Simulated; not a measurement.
## Co3O4 (Fd-3m): phonons and vibrational spectra

Symmetry: Fd-3m, No. 227, cubic system. The conventional cell has a = 8.045 Å, b = 8.045 Å, c = 8.045 Å, α = 90.00°, β = 90.00°, γ = 90.00°. Co has 6 O at 1.91 Å nearest. Nearest to Co lie 4 O at 1.94 Å. O has 4 Co at 1.91 to 1.94 Å nearest. Farther neighbours and most contacts between anions are not listed.

```
method                                                  : DFT PBEsol+U, scalar-relativistic, plane waves, PAW
program                                                 : unnamed code
settings of one run                                     : cutoff 420 eV, 8×8×8 k-mesh, Gaussian occupations, smearing width 0.02 eV, collinear spin, U eff Co: 3.32 eV, Hubbard terms Co d U_eff 3.32 eV, starting moments on Co, summing to 5.22 μB
notes                                                   : The database entry behind the starting cell differs from later determinations by our own check (0.1 to 0.3 % short, probably kX units). In doubt: warnings of the run leave room for a lower electronic state (in some of the runs), so energies may not be the lowest and differences between runs may mislead. The run is spin-polarised, with a total moment of 6.00 μB a cell (absolute 6.05). The program’s warnings: magnetic order settling ended. The ferromagnetic order comes from parallel starting moments and need not be the ground state. With the macroscopic field of the longitudinal modes the top of the zone-centre spectrum lies at 699 cm⁻¹, against 697 cm⁻¹ without it. [rest of the remark cut]
space group after relaxation (within 0.01 Å)            : Fd-3m
volume per atom                                         : 9.30 Å³
gap on the k-mesh                                       : 1.83 eV
highest optical mode at the zone centre (no LO-TO term) : 697 cm⁻¹
top of the zone-centre spectrum with the field          : 699 cm⁻¹
lowest optical zone-centre mode                         : 198 cm⁻¹
mean high-frequency dielectric constant                 : 8.08
mean static dielectric constant                         : 11.1
largest Born charge (third of the trace)                : 2.37 e
imaginary modes at Γ (the only wavevector solved)       : none
net magnetic moment of the cell as run                  : 6 μB
```

The structure is stable against zone-centre distortions, since no mode there is imaginary; other wavevectors were not solved, so zone-boundary instabilities are untested. Without the field, the optical modes at Γ span 198 to 697 cm⁻¹.

Measured cost of this study's runs, whether or not they are used above (PBEsol+U, spin-polarised, Co3O4, 14 atoms, cutoff 420 eV), all on 1 × NVIDIA GB200 with 16 threads of Arm Neoverse V2, shared host:

| run | k-mesh | wall time |
| --- | --- | --- |
| SCF | 4×4×4 | 2.1 s |
| cell relaxation | 6×6×6 | 5.8 s |
| cell relaxation | 8×8×8 | 10 s |
| DFPT phonons | 8×8×8 | 2 min |

[Logs are printed without paths, hosts, clocks, repeated set-up lines and the standing remarks that a program may print on its own settings, such as how far it seeks lower states.]

[Hosts, paths, dates, database ids (printed as entryN), source tags and the programs' standing remarks are cut or masked in the printed files.]
